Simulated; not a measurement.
**TmH2 (Fm-3m): phonons and vibrational spectra**

Aim: the vibrations of TmH2 (Fm-3m), their spectra, and whether the structure is stable.

Main program and level: unnamed code; DFT PBEsol, scalar-relativistic, plane waves, PAW.

In doubt: a part-filled 4f shell, where there is one, can sit in one of many states (steps 2, 3, 4, 6, 7), so energies may not be the lowest and differences between runs may mislead; derivatives with an open 4f shell can jump between states (steps 2, 3, 4, 6, 7), which bears on forces and vibrations.

## (1) The starting structure

Symmetry: Fm-3m, No. 225, cubic system. The conventional cell has a = 5.090 Å, b = 5.090 Å, c = 5.090 Å, α = 90.00°, β = 90.00°, γ = 90.00°. Nearest to Tm lie 8 H at 2.20 Å. Nearest to H lie 4 Tm at 2.20 Å. Farther neighbours are not listed.

## (2) A magnetic order at the starting cell, 3 atoms

Phonons depend on the magnetic state, so simple orders are compared first, at the starting cell. This run starts ferromagnetic.

Contents of input.yaml:

```yaml
crystal:
  lattice:
    - [0.0, 2.545, 2.545]
    - [2.545, 0.0, 2.545]
    - [2.545, 2.545, 0.0]
  atoms:
    - { symbol: Tm, position: [0.0, 0.0, 0.0], spin: 2.0 }
    - { symbol: H, position: [0.25, 0.25, 0.25] }
    - { symbol: H, position: [0.75, 0.75, 0.75] }
kpoints:
  mp_grid: { grid: [10, 10, 10] }
hamiltonian:
  xc: pbesol
scf:
  occupations: { method: gaussian, width: 0.05 }
  max_iter: 100
output:
  forces: true
  stress: true
  eigenvalues: true
  populations: true
magnetization:
  spin_polarized: true
```

Run with:

```
> dft run input.yaml --threads 8 --pin off --max-ram 14336MiB --backend cpu --events-out ev --progress --plain --runs-dir out
```

Numbers of over 12 decimals in the logs are rounded to 6 here.

What it wrote:

```text
[...]
k-point 46 ↓: bands = [... 9 lower, 11.0754, 11.5275, 11.5718, 11.5793, 11.6258, 14.7385, 19.0089, 19.2062, ... 1 higher]
--- Löwdin populations: 3 sites ---
  site symbol       q [e]    m [muB]
     0     Tm     22.8743     1.2882
     1      H      1.0536     0.0185
     2      H      1.0536     0.0185
  spilling = 0.000739 (of n_electrons = 25.000000)
[key lines of the parts left out:]
SCF converged after 18 iterations
Magnetization: 1.3278 μB (13.1639 up, 11.8361 down)
Free energy (F): -12828.751288 eV
Fermi energy:    11.550360 eV
P = ⅓ Tr σ = 2.3542 GPa (23.542 kbar)
```

It took 4 s on 8 threads of Intel Xeon Platinum 8488C (Sapphire Rapids), shared host; peak memory 0.44 GiB.

This step gave:

```yaml
magnetization: 1.328 μB
absolute_magnetization: 1.516 μB
site_moments: 1.397, 0.002796, 0.002796 μB
pressure: 2.354 GPa
volume_per_atom: 10.99 Å³
gap_on_the_k_mesh: 0 eV
```

The cell carries a net spin moment of 1.33 μB and an absolute one of 1.52 μB.

## (3) A magnetic order at the starting cell, 6 atoms

Phonons depend on the magnetic state, so simple orders are compared first, at the starting cell. This run starts antiferromagnetic, q = (0.5, 0.5, 0.5).

System of this step: TmH2 (Fm-3m). The structure is cubic, space group Fm-3m (No. 225). Conventional cell: a = 5.090 Å, b = 5.090 Å, c = 5.090 Å, α = 90.00°, β = 90.00°, γ = 90.00°. Tm has 8 H at 2.20 Å nearest. H has 4 Tm at 2.20 Å nearest. Farther neighbours are not listed.

input.yaml, the sections that differ from step 2:

```yaml
crystal:
  lattice:
    - [2.545, 0.0, -2.545]
    - [2.545, -2.545, 0.0]
    - [-2.545, -5.09, -2.545]
  atoms:
    - { symbol: Tm, position: [0.5, 0.0, 0.5], spin: -2.0 }
    - { symbol: Tm, position: [0.0, 0.0, 0.0], spin: 2.0 }
    - { symbol: H, position: [0.375, 0.25, 0.125] }
    - { symbol: H, position: [0.875, 0.25, 0.625] }
    - { symbol: H, position: [0.125, 0.75, 0.375] }
    - { symbol: H, position: [0.625, 0.75, 0.875] }
# kpoints, hamiltonian, scf, output, magnetization: as in step 2
```

What it wrote:

```text
[...]
Crystal: 6 atoms, lattice volume = 65.936 Å³
Basis set: ecut = 420 eV, 1273 PW (Γ), exchange–correlation on 50×50×90 points (8 copies of the dense FFT grid, shifted against one another)
Bands: 33, of which v1, the nominal top of the filled ones, is band 25 counted from 1 (24 counted from 0)
Symmetry: 12 space group operations
[...]
--- Löwdin populations: 6 sites ---
  site symbol       q [e]    m [muB]
     0     Tm     22.8785    -1.3667
     1     Tm     22.8785     1.3667
     2      H      1.0516     0.0069
     3      H      1.0516    -0.0069
     4      H      1.0516    -0.0069
     5      H      1.0516     0.0069
  spilling = 0.000735 (of n_electrons = 50.000000)
[key lines of the parts left out:]
SCF converged after 32 iterations
Magnetization: -0.0000 μB (25.0000 up, 25.0000 down)
Free energy (F): -25657.523630 eV
Fermi energy:    11.539354 eV
P = ⅓ Tr σ = 2.1467 GPa (21.467 kbar)
```

Run time: 23 s. Hardware: 8 threads; peak memory 0.8 GiB; 2.6 min of CPU time.

The cell carries a net spin moment of 0.00 μB and an absolute one of 2.90 μB, so the moments cancel.

## (4) A magnetic order at the starting cell, 6 atoms (run 2)

Phonons depend on the magnetic state, so simple orders are compared first, at the starting cell. This run starts antiferromagnetic, q = (0.5, 0.5, 0).

input.yaml, the sections that differ from step 3:

```yaml
crystal:
  lattice:
    - [2.545, -2.545, 0.0]
    - [-2.545, -2.545, 0.0]
    - [0.0, 0.0, -5.09]
  atoms:
    - { symbol: Tm, position: [0.5, 0.5, 0.5], spin: -2.0 }
    - { symbol: Tm, position: [0.0, 0.0, 0.0], spin: 2.0 }
    - { symbol: H, position: [0.5, 0.0, 0.25] }
    - { symbol: H, position: [0.0, 0.5, 0.75] }
    - { symbol: H, position: [0.5, 0.0, 0.75] }
    - { symbol: H, position: [0.0, 0.5, 0.25] }
kpoints:
  mp_grid: { grid: [8, 8, 6] }
# hamiltonian, scf, output, magnetization: as in step 3
```

What it wrote:

```text
[...]
Crystal: 6 atoms, lattice volume = 65.936 Å³
Basis set: ecut = 420 eV, 1281 PW (Γ), exchange–correlation on 50×50×72 points (8 copies of the dense FFT grid, shifted against one another)
Bands: 33, of which v1, the nominal top of the filled ones, is band 25 counted from 1 (24 counted from 0)
Symmetry: 16 space group operations
[...]
--- Löwdin populations: 6 sites ---
  site symbol       q [e]    m [muB]
     0     Tm     22.8803    -1.3459
     1     Tm     22.8803     1.3459
     2      H      1.0507     0.0000
     3      H      1.0507     0.0000
     4      H      1.0507     0.0000
     5      H      1.0507     0.0000
  spilling = 0.000733 (of n_electrons = 50.000000)
[key lines of the parts left out:]
SCF converged after 34 iterations
Magnetization: -0.0000 μB (25.0000 up, 25.0000 down)
Free energy (F): -25657.523870 eV
Fermi energy:    11.531613 eV
P = ⅓ Tr σ = 2.1345 GPa (21.345 kbar)
```

Wall time 18 s (8 threads); peak memory 0.64 GiB.

The cell carries a net spin moment of 0.00 μB and an absolute one of 2.94 μB, so the moments cancel.

## (5) The orders compared

An antiferromagnetic start is carried into the relaxation if it ends more than 3 meV per atom below the ferromagnetic start.

Numbers from this step:

| Property | Result |
| --- | --- |
| start carried on | antiferromagnetic, q = (0.5, 0.5, 0.5) |

Orders, by row:

| starting order | atoms | energy from the first start (meV/atom) | largest moment (μB) | gap on mesh (eV) | net moment of the cell (μB) | order kept |
| --- | --- | --- | --- | --- | --- | --- |
| ferromagnetic | 3 | 0 | 1.4 | 0 | 1.33 | yes |
| antiferromagnetic, q = (0.5, 0.5, 0.5) | 6 | -4.2 | 1.41 | 0 | 0 | yes |
| antiferromagnetic, q = (0.5, 0.5, 0) | 6 | -4.1 | 1.41 | 0 | 0 | yes |

The start carried on is the antiferromagnetic, q = (0.5, 0.5, 0.5) one.

## (6) Bringing the structure to rest

The cell and atoms are relaxed, since residual forces and stress would shift the frequencies.

Contents of input.yaml:

```yaml
crystal:
  lattice:
    - [2.545, 0.0, -2.545]
    - [2.545, -2.545, 0.0]
    - [-2.545, -5.09, -2.545]
  atoms:
    - { symbol: Tm, position: [0.5, 0.0, 0.5], spin: -1.55 }
    - { symbol: Tm, position: [0.0, 0.0, 0.0], spin: 1.55 }
    - { symbol: H, position: [0.375, 0.25, 0.125] }
    - { symbol: H, position: [0.875, 0.25, 0.625] }
    - { symbol: H, position: [0.125, 0.75, 0.375] }
    - { symbol: H, position: [0.625, 0.75, 0.875] }
kpoints:
  mp_grid: { grid: [12, 12, 12] }
hamiltonian:
  xc: pbesol
scf:
  occupations: { method: gaussian, width: 0.1 }
output:
  forces: true
  stress: true
  eigenvalues: true
  populations: true
magnetization:
  spin_polarized: true
relax:
  adjacent_minimum: "off"
  f_tol: 0.005
  max_steps: 80
  cell: { stress_tol: 0.05 }
```

What it wrote:

```text
[...]
Crystal: 6 atoms, lattice volume = 65.936 Å³
Basis set: ecut = 420 eV, 1273 PW (Γ), exchange–correlation on 50×50×90 points (8 copies of the dense FFT grid, shifted against one another)
Bands: 33, of which v1, the nominal top of the filled ones, is band 25 counted from 1 (24 counted from 0)
Symmetry: 12 space group operations
[...]
k-points: 189 of 1728
[...]
Starting moments: Σ|m| = 3.1 μB on 2 of 6 sites
[...]
the translation (0.5, 0, 0.5) carries every atom to within crystal.symmetry.tolerance of an atom of its element with the starting moment reversed, but both spin channels are solved: the dense FFT box has an odd point count along it
SCF iter   1: F=—  HF=-25659.732366 eV  |F-HF|=—  |Δ(HF+E_count)|=         —  Δρ=7.61e-2 (↑7.61e-2 ↓7.61e-2)  dr2=1.10e1  dr2_m=1.33e-2  M=0.000 μB ∫|m|=3.038 μB  β_m=0.30  ethr=3.10e-3  ⟨swp⟩=5.9  Hψ=56977  notcnv=0
[...]
SCF iter  19: F=-25657.547404 eV  HF=-25657.547404 eV  |F-HF|=6.10e-8  |Δ(HF+E_count)|=  3.57e-10  Δρ=7.24e-6 (↑7.24e-6 ↓6.61e-6)  dr2=5.89e-8  dr2_m=1.41e-8  M=-0.000 μB ∫|m|=2.903 μB  ethr=1.00e-12  ⟨swp⟩=11.5  Hψ=60145  notcnv=0
SCF 1 converged in 19 iterations: F = -25657.547404 eV  dr2 = 5.89e-8
[...]
relax step   1: F+E_penalty+E_count = -25657.54740368 eV  Δ(F+E_penalty+E_count) = +0.000e0 eV  max|allowed force component| = 4.016e-3 eV/Å  Δτ_max = 0.0000 Å  P = +2.239 GPa  Ω = 65.936 Å³  (19 SCF iters, dr2 threshold 1.00e-7 eV, accepted)
Crystal: 6 atoms, lattice volume = 71.738 Å³
Basis set: ecut = 420 eV, 1425 PW (Γ), exchange–correlation on 50×50×90 points (8 copies of the dense FFT grid, shifted against one another)
[...]
Starting moments: Σ|m| = 3.1 μB on 2 of 6 sites; this step starts from the density that it was given
[...]
iter 1 solved again at ethr=3.97e-4 eV; its pass at ethr=3.10e-3 eV (dr2=1.98e-1 eV) is discarded
[...]
SCF iter  16: F=-25657.522475 eV  HF=-25657.522475 eV  |F-HF|=1.70e-9  |Δ(HF+E_count)|=  2.73e-10  Δρ=1.18e-6 (↑8.39e-7 ↓1.18e-6)  dr2=9.99e-10  dr2_m=2.86e-10  M=0.000 μB ∫|m|=2.833 μB  ethr=1.00e-12  ⟨swp⟩=9.6  Hψ=62618  notcnv=0
SCF 2 converged in 16 iterations: F = -25657.522475 eV  dr2 = 9.99e-10
[...]
relax step   2: F+E_penalty+E_count = -25657.52247518 eV  Δ(F+E_penalty+E_count) = +2.493e-2 eV  max|allowed force component| = 1.340e-2 eV/Å  Δτ_max = 0.0083 Å  P = -2.968 GPa  Ω = 71.738 Å³  energy of the carried Pulay correction = -4.718e-3 eV  (16 SCF iters, dr2 threshold 6.00e-7 eV, rejected (line search))
Crystal: 6 atoms, lattice volume = 68.318 Å³
Basis set: ecut = 420 eV, 1297 PW (Γ), exchange–correlation on 50×50×90 points (8 copies of the dense FFT grid, shifted against one another)
[...]
SCF iter  20: F=-25657.560263 eV  HF=-25657.560263 eV  |F-HF|=3.64e-12  |Δ(HF+E_count)|=  3.64e-12  Δρ=1.37e-7 (↑1.37e-7 ↓1.97e-8)  dr2=8.90e-12  dr2_m=3.09e-12  M=0.000 μB ∫|m|=2.874 μB  ethr=1.00e-12  ⟨swp⟩=11.7  Hψ=73560  notcnv=0
SCF 3 converged in 20 iterations: F = -25657.560263 eV  dr2 = 8.90e-12
relax step   3: F+E_penalty+E_count = -25657.56026273 eV  Δ(F+E_penalty+E_count) = -1.286e-2 eV  max|allowed force component| = 2.097e-3 eV/Å  Δτ_max = 0.0004 Å  P = -0.172 GPa  Ω = 68.318 Å³  energy of the carried Pulay correction = -1.986e-3 eV  (20 SCF iters, accepted)
[...]
relax step   4: F+E_penalty+E_count = -25657.56049868 eV  Δ(F+E_penalty+E_count) = -2.360e-4 eV  max|allowed force component| = 2.434e-3 eV/Å  Δτ_max = 0.0034 Å  P = -0.009 GPa  Ω = 68.141 Å³  energy of the carried Pulay correction = -1.841e-3 eV  (10 SCF iters, dr2 threshold 8.97e-8 eV, accepted)
[...]
relax step   5: F+E_penalty+E_count = -25657.56053936 eV  Δ(F+E_penalty+E_count) = -4.068e-5 eV  max|allowed force component| = 1.416e-4 eV/Å  Δτ_max = 0.0020 Å  P = +0.010 GPa  Ω = 68.123 Å³  energy of the carried Pulay correction = -1.826e-3 eV  (10 SCF iters, dr2 threshold 7.62e-9 eV, accepted)
[...]
SCF iter  16: F=-25657.562494 eV  HF=-25657.562494 eV  |F-HF|=7.28e-12  |Δ(HF+E_count)|=  3.64e-12  Δρ=3.84e-8 (↑3.84e-8 ↓3.11e-8)  dr2=1.52e-12  dr2_m=3.71e-13  M=-0.000 μB ∫|m|=2.876 μB  ethr=1.00e-12  ⟨swp⟩=3.0  Hψ=39485  notcnv=0
SCF 6 converged in 16 iterations: F = -25657.562494 eV  dr2 = 1.52e-12
relax step   6: F+E_penalty+E_count = -25657.56249368 eV  Δ(F+E_penalty+E_count) = -1.954e-3 eV  max|allowed force component| = 1.402e-4 eV/Å  Δτ_max = 0.0000 Å  P = +0.029 GPa  Ω = 68.123 Å³  stress off target by 3.70e-2 GPa  SCF on the basis re-selected at this cell (its energy is not comparable with the rows above)  (16 SCF iters)
basis re-selected at this cell: Δ(F+E_penalty+E_count) = -1.954e-3 eV, ΔP = +0.019 GPa vs the last step (what re-selecting the basis moved, of the pressure what is left beyond the Pulay correction that the steps carried, after the strain that the cell walked since its last selection, with what the two solves' SCF thresholds leave and, on support functions, any second-order correction that the steps lacked; it is no m [...]
SCF converged after 16 iterations
Magnetization: -0.0000 μB (25.0000 up, 25.0000 down)
Absolute magnetization: 2.8690 μB (∫|ρ↑−ρ↓|, with the PAW one-centre terms)
[...]
Per-site moments (μB) at R_I (Å): [(-1.399149, 0.918749), (1.399149, 0.918750), (0.0017426, 0.918749), (-0.00174261, 0.918750), (-0.00174261, 0.918750), (0.0017426, 0.918749)]
Free energy (F): -25657.562494 eV
[...]
Internal energy: -25657.486260 eV  (E = F + TS)
E sigma→0 (E₀):  -25657.524377 eV
Entropy (-TS):   -0.076233 eV (-12.706 meV/atom)
Fermi energy:    11.115911 eV
[...]
--- Forces (eV/Å), atoms counted from 1 ---
  atom   1  Tm     0.00000000     0.00000000     0.00000000
  atom   2  Tm    -0.00000000     0.00000000    -0.00000000
  atom   3  H     -0.00013856    -0.00013856    -0.00013856
  atom   4  H     -0.00014017    -0.00014017    -0.00014017
  atom   5  H      0.00014017     0.00014017     0.00014017
  atom   6  H      0.00013856     0.00013856     0.00013856
  max |Σ_I F_I| component: 1.63e-19 eV/Å
--- Stress (GPa, compression-positive) ---
        0.028579       0.004207       0.004207
        0.004207       0.028579       0.004207
        0.004207       0.004207       0.028579
  P = ⅓ Tr σ = 0.0286 GPa (0.286 kbar)
--- Band table (eV; the first three rows and the last of 378) ---
  k-point 0 ↑: bands = [... 21 lower, 10.7192, 10.9514, 10.9907, 10.9907, 12.2463, 13.4903, 13.4903, 13.4931, ... 4 higher]
  k-point 1 ↑: bands = [... 21 lower, 10.7192, 10.9504, 10.9901, 10.9901, 12.0732, 13.5131, 13.5131, 13.6010, ... 4 higher]
  k-point 2 ↑: bands = [... 21 lower, 10.7192, 10.9477, 10.9884, 10.9884, 11.7923, 13.5764, 13.5764, 13.6568, ... 4 higher]
  k-point 188 ↓: bands = [... 21 lower, 10.6278, 10.9243, 10.9384, 11.0943, 11.1856, 11.3940, 11.4127, 14.7050, ... 4 higher]
--- Relaxed structure (5 steps of the walk, 4 accepted, 1 SCFs on fresh bases) ---
  F+E_penalty+E_count = -25657.56249368 eV   max|allowed force component| = 1.402e-4 eV/Å   (the final SCF, on the basis selected at the relaxed cell)
  cell:  # Å, volume = 68.1226 Å³
    - [2.572265, -1.951563910473908e-18, -2.572265]
    - [2.572265, -2.572265, 3.2526065174565133e-19]
    - [-2.574511, -5.146775, -2.574511]
  atoms:
    - { symbol: Tm, position: [0.500000, -1.1102230246251565e-16, 0.5] }
    - { symbol: Tm, position: [0, 0, 0] }
    - { symbol: H, position: [0.375103, 0.249794, 0.125309] }
    - { symbol: H, position: [0.875103, 0.249794, 0.625308] }
    - { symbol: H, position: [0.124897, 0.750206, 0.374692] }
    - { symbol: H, position: [0.624897, 0.750206, 0.874691] }
--- Löwdin populations: 6 sites ---
  site symbol       q [e]    m [muB]
     0     Tm     22.8602    -1.3637
     1     Tm     22.8602     1.3637
     2      H      1.0607     0.0064
     3      H      1.0607    -0.0064
     4      H      1.0607    -0.0064
     5      H      1.0607     0.0064
  spilling = 0.000741 (of n_electrons = 50.000000)
```

Run time: 68 s. Hardware: 8 threads; peak memory 1.1 GiB.

Relaxation path:

| step | energy less that of the first step (eV) | largest force component (eV/Å) | pressure (GPa) | volume (Å³) |
| --- | --- | --- | --- | --- |
| 1 | 0.0000 | 0.0040 | 2.24 | 65.94 |
| 2 | 0.0249 | 0.0134 | -2.97 | 71.74 |
| 3 | -0.0129 | 0.0021 | -0.17 | 68.32 |
| 4 | -0.0131 | 0.0024 | -0.01 | 68.14 |
| 5 | -0.0131 | 0.0001 | 0.01 | 68.12 |
| 6* | -0.0151 | 0.0001 | 0.03 | 68.12 |

Relaxation steps marked * repeat the geometry before them on a plane-wave basis chosen anew for their cell, so energy and pressure can jump there. Relaxation step 2 was tried and not accepted.

Forces are held to the 12 operations that the run works with; a distortion that breaks them can't arise in this run.

| cell as run | before | after | change |
| --- | --- | --- | --- |
| a (Å) | 3.599 | 3.638 | +1.1 % |
| b (Å) | 3.599 | 3.638 | +1.1 % |
| c (Å) | 6.234 | 6.304 | +1.1 % |
| α (°) | 73.22 | 73.23 | +0.0 % |
| volume (Å³/atom) | 10.99 | 11.35 | +3.3 % |

Numbers from this step:

```yaml
absolute_magnetization: 2.869 μB
site_moments: -1.399, 1.399, 0.001743, -0.001743, -0.001743, 0.001743 μB
pressure: 0.02858 GPa
volume_per_atom: 11.35 Å³
```

In this step the volume went from 10.99 to 11.35 Å³/atom.

## (7) Tight relaxation

Phonons need a cell at rest on their own settings, so the relaxation is repeated with tight tolerances on forces and stress, using the mesh and the filling of the phonon run that follows.

Contents of input.yaml:

```yaml
crystal:
  lattice:
    - [2.5722648386, 0.0, -2.5722648386]
    - [2.5722648386, -2.5722648386, 0.0]
    - [-2.5745105449, -5.1467753834, -2.5745105449]
  atoms:
    - { symbol: Tm, position: [0.5, 0.0, 0.5], spin: -1.54 }
    - { symbol: Tm, position: [0.0, 0.0, 0.0], spin: 1.54 }
    - { symbol: H, position: [0.3751028375, 0.2497943249, 0.1253085126] }
    - { symbol: H, position: [0.8751027976, 0.2497944048, 0.6253083927] }
    - { symbol: H, position: [0.1248972024, 0.7502055952, 0.3746916073] }
    - { symbol: H, position: [0.6248971625, 0.7502056751, 0.8746914874] }
kpoints:
  mp_grid: { grid: [12, 12, 12] }
hamiltonian:
  xc: pbesol
scf:
  occupations: { method: gaussian, width: 0.15 }
output:
  forces: true
  stress: true
  eigenvalues: true
  populations: true
magnetization:
  spin_polarized: true
relax:
  adjacent_minimum: "off"
  f_tol: 0.001
  max_steps: 60
  cell: { stress_tol: 0.01 }
```

What it wrote:

```text
[...]
Crystal: 6 atoms, lattice volume = 68.123 Å³
Basis set: ecut = 420 eV, 1297 PW (Γ), exchange–correlation on 50×50×90 points (8 copies of the dense FFT grid, shifted against one another)
Bands: 33, of which v1, the nominal top of the filled ones, is band 25 counted from 1 (24 counted from 0)
Symmetry: 12 space group operations
[...]
- { symbol: H, position: [0.624934, 0.750132, 0.874802] }
--- Löwdin populations: 6 sites ---
  site symbol       q [e]    m [muB]
     0     Tm     22.8575    -1.3701
     1     Tm     22.8575     1.3701
     2      H      1.0620     0.0063
     3      H      1.0620    -0.0063
     4      H      1.0620    -0.0063
     5      H      1.0620     0.0063
  spilling = 0.000743 (of n_electrons = 50.000000)
[key lines of the parts left out:]
SCF converged after 19 iterations
Magnetization: -0.0000 μB (25.0000 up, 25.0000 down)
Free energy (F): -25657.612025 eV
Fermi energy:    11.085128 eV
P = ⅓ Tr σ = -0.0006 GPa (-0.006 kbar)
```

It took 50 s on 8 threads; peak memory 1 GiB.

Little changed from the start: no atom moved by 0.005 Å and no cell edge by 0.1 %.

This step gave:

| Quantity | Value |
| --- | --- |
| absolute magnetization | 2.861 μB |
| site moments | -1.400, 1.400, 0.001660, -0.001660, -0.001660, 0.001660 μB |
| pressure | -6.02e-4 GPa |
| volume per atom | 11.38 Å³ |

The largest force component left is 0.10 meV/Å and the pressure is -0.001 GPa, within the tolerances set. The cell now holds 11.38 Å³/atom.

(Continued in part 2 of 2.)

[Logs are printed without paths, hosts, clocks, repeated set-up lines and the standing remarks that a program may print on its own settings, such as how far it seeks lower states.]

[Hosts, paths, dates, database ids (printed as entryN), source tags and the programs' standing remarks are cut or masked in the printed files.]
